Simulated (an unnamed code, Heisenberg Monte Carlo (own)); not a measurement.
**From J_ij to an ordering temperature, by hand: BaMn2As2**

The couplings of BaMn2As2 come from one DFT run. What ordering temperature do they give in mean field, and can the program's values be reproduced by hand?

Calculated with the unnamed code; PBE; plane-wave spin-polarised DFT, collinear, default PAW files, exchange couplings from one run's states.

**What experiment says.**

“Nature of the Magnetic Order in BaMn2As2” (2009, arxiv:0907.4094) reports for BaMn2As2, tetragonal ThCr2Si2-type, by neutron powder diffraction, power-law fit of ordered moment (solid-state synthesised polycrystal): ordering temperature (Neel temperature) 625 ± 1 K [from a power-law fit to the ordered moment versus temperature].

In doubt: couplings from runs with rigid moments are approximate, which bears on exchange couplings and what follows from them.

## Step 1: The structure

It takes space group I4/mmm (No. 139, tetragonal). The conventional cell has a = 4.264 Å, b = 4.264 Å, c = 13.381 Å, α = 90.00°, β = 90.00°, γ = 90.00°. Ba has 8 As at 3.54 Å nearest. Nearest to Mn lie 4 As at 2.61 Å. Nearest to As lie 4 Mn at 2.61 Å and 4 Ba at 3.54 Å. Farther neighbours are not listed.

## Step 2: The couplings

Contents of input.yaml:

```yaml
crystal:
  lattice:
    - [-2.1318397545, 2.1318397545, 6.6904855244]
    - [2.1318397545, -2.1318397545, 6.6904855244]
    - [2.1318397545, 2.1318397545, -6.6904855244]
  atoms:
    - { symbol: Ba, position: [0.0, 0.0, 0.0] }
    - { symbol: Mn, position: [0.75, 0.25, 0.5], spin: 3.7 }
    - { symbol: Mn, position: [0.25, 0.75, 0.5], spin: -3.7 }
    - { symbol: As, position: [0.63807672, 0.63807672, 0.0] }
    - { symbol: As, position: [0.36192328, 0.36192328, 0.0] }
magnetization:
  spin_polarized: true
kpoints:
  mp_grid: { grid: [12, 12, 12] }
  band_path:
    path:
      - [0.0, 0.0, 0.0]
      - [0.0, 0.0, 0.5]
      - [0.25, 0.25, 0.25]
      - [0.0, 0.5, 0.0]
      - [0.0, 0.0, 0.0]
      - [0.5, 0.5, -0.5]
      - [0.2753824682, 0.7246175318, -0.2753824682]
    npoints: 11
hamiltonian:
  xc: pbe
scf:
  occupations: { method: fermi_dirac, width: 0.05 }
  lower_state_search: "off"
output:
  write_bands: true
  eigenstates:
    nscf_kmesh: { grid: [12, 12, 12] }
    top_band: c70
    exchange_couplings: { magnetic: [{ species: Mn }] }
checkpoint:
  read: ground.run
```

Command:

```bash
> dft run input.yaml --threads 4 --pin off --max-ram 8192MiB --backend cpu --events-out ev --progress --plain --runs-dir out
```

Numbers of over 12 decimals in the logs are rounded to 6 here.

Output:

```text
[...]
k-point 0 ↑: bands = [... 31 lower, 8.1476, 9.9679, 9.9679, 10.2211, 10.8309, 10.8855, 11.5905, 11.8156, ... 8 higher]
  k-point 1 ↑: bands = [... 31 lower, 8.1562, 9.6798, 9.6859, 10.2077, 10.9485, 11.0263, 11.5830, 11.9897, ... 8 higher]
  k-point 2 ↑: bands = [... 31 lower, 8.1257, 9.2357, 9.2757, 10.1294, 10.9533, 11.2413, 11.5973, 11.8664, ... 8 higher]
  k-point 162 ↓: bands = [... 31 lower, 8.3552, 8.9530, 10.0045, 10.0045, 10.5775, 10.6131, 11.5944, 11.9181, ... 8 higher]
[key lines of the parts left out:]
SCF converged after 3 iterations
Magnetization: 0.0000 μB (35.0000 up, 35.0000 down)
Free energy (F): -23462.660143 eV
Fermi energy:    10.360042 eV
```

The job ended after 2.3 min (4 threads of Intel Xeon 6975P-C (Granite Rapids), shared host; peak memory 2.5 GiB; 8.9 min of CPU time).

No rotation is typed; constrained moments failed or did not fit here, and the run fell back to rigid ones.

This run about the antiferromagnetic state, at rigid moments, gave the couplings below. The convention is E = −Σ J_ij e_i·e_j over ordered pairs of unit vectors, so every pair counts twice and J > 0 favours parallel moments. The Mn atoms that carry the moments see the same couplings, so one of them stands for all; s is +1 for neighbours whose moment is parallel in this state and −1 for opposed ones.

| distance (Å) | neighbours z | s | J (meV) |
| --- | --- | --- | --- |
| 3.01 | 4 | -1 | -51.5 |
| 4.26 | 4 | +1 | -17.1 |
| 6.03 | 4 | +1 | 0.773 |
| 6.69 | 2 | -1 | -5.53 |
| 6.74 | 8 | -1 | 0.503 |
| 7.34 | 8 | +1 | -0.805 |
| 7.93 | 4 | -1 | -0.00423 |
| 7.93 | 4 | -1 | -1.27 |

Shells beyond 7.93 Å are left out: from this cut on the running sum stays, over the next shells, within 2.5 % of the sum out to 11.3 Å, so closeness to the program's value is partly built in; the exercise shows the formula.

## Step 3: The molecular field

In mean field each spin sees h = 2 J₀ m along its own direction, with J₀ = Σ z s J (the 2 comes from counting each pair twice). For classical unit spins m = coth x − 1/x with x = h/k_BT, which is x/3 for small x, so order sets in at k_BT = 2 J₀/3.

| distance (Å) | z × s × J | term (meV) | running J₀ (meV) | 2 J₀/3k_B (K) |
| --- | --- | --- | --- | --- |
| 3.01 | 4 × (-1) × (-51.5) | 206 | 206 | 1594 |
| 4.26 | 4 × (+1) × (-17.1) | -68.4 | 138 | 1065 |
| 6.03 | 4 × (+1) × (0.773) | 3.09 | 141 | 1088 |
| 6.69 | 2 × (-1) × (-5.53) | 11.1 | 152 | 1174 |
| 6.74 | 8 × (-1) × (0.503) | -4.02 | 148 | 1143 |
| 7.34 | 8 × (+1) × (-0.805) | -6.44 | 141 | 1093 |
| 7.93 | 4 × (-1) × (-0.00423) | 0.0169 | 141 | 1093 |
| 7.93 | 4 × (-1) × (-1.27) | 5.08 | 146 | 1133 |

With k_B = 0.08617 meV/K: T = 2 × 146.4 / (3 × 0.08617) = 1133 K. The program, summing all shells, gives 1128 K.

## Step 4: A check against total energies

The energy of a collinear order is −Σ z s J a spin, with the signs s of that order. Summed by program over every pair out to 11.3 Å, against the free energies of self-consistent runs at a smearing of 0.05 eV (meV a magnetic atom, above «antiferro +−»; q in fractions of the reciprocal vectors of the smallest cell):

| typed order | from the couplings | self-consistent | largest moment (μB) |
| --- | --- | --- | --- |
| antiferro q=(0,0,1/2) +−+− | 77.5 | 129 | 3.71 |
| antiferro q=(0,1/2,0) +−+− | 153 | 181 | 3.71 |
| ferro ++ | 435 | 384 | 3.62 |

## Step 5: Results

| Property | Result |
| --- | --- |
| J₀ from the table | 146 meV |
| mean-field temperature by hand | 1133 K |
| mean-field temperature of the program | 1128 K |

The table gives J₀ = 146 meV and a mean-field temperature of 1133 K, 0.42 % from the program's value. Summed by distance, the neighbours at 3.01 Å support the order most, with 206 meV. The negative terms, 3 of 8, work against the order and lower J₀ by 78.9 meV together. The couplings miss the energies of the other orders by up to 40 %; leaving out the last 1 Å of pairs moves the sums by up to 0.847 meV. Fluctuations lower the estimate: 419 K by Tyablikov, 522 K by Monte Carlo (own code), smoothed heat-capacity peak and 576 K by its susceptibility peak, against 1128 K in mean field.

To bear in mind: The temperatures are classical; quantum spins would order higher, so which level comes nearest to experiment can rest on a cancellation. On simple test lattices, Monte Carlo cells of this size put the heat-capacity peak about 5 % under the transition. This exercise is set only for crystals whose listed pairs give the program's mean-field value within 4 %, so that agreement is no test of the method. Temperatures are for classical spins of fixed length. Couplings at rigid moments can miss size and sign. The cell is a computed entry of a database, at its computed volume; whether it is the phase that this substance takes at low temperature was not checked, so the results belong to this structure alone. The program's own search for lower states was off in the run that this rests on.

Calculation against experiment:

| quantity | measured | mean field, by hand | Tyablikov | Monte Carlo (own code), smoothed heat-capacity peak | its susceptibility peak |
| --- | --- | --- | --- | --- | --- |
| ordering temperature (K) | 625 | 1133 (+81.2 %) | 419 (-33.0 %) | 522 (-16.4 %) | 576 (-7.9 %) |

Measured values from arxiv:0907.4094 (2009).

How well it matches: For the ordering temperature, of the levels listed nearest comes its susceptibility peak (-7.9 %) and farthest mean field, by hand (+81.2 %). No cell relaxation is part of this session.

[Logs and program files are shortened in this print: banners, set-up blocks, solver, clock and traceback lines can be left out without a mark of their own.]

[Logs are printed without paths, hosts, clocks, repeated set-up lines and the standing remarks that a program may print on its own settings, such as how far it seeks lower states.]

[Hosts, paths, dates, database ids (printed as entryN), source tags and the programs' standing remarks are cut or masked in the printed files.]

[Where a cell is said to come from a database of computed structures, the database is the Materials Project.]
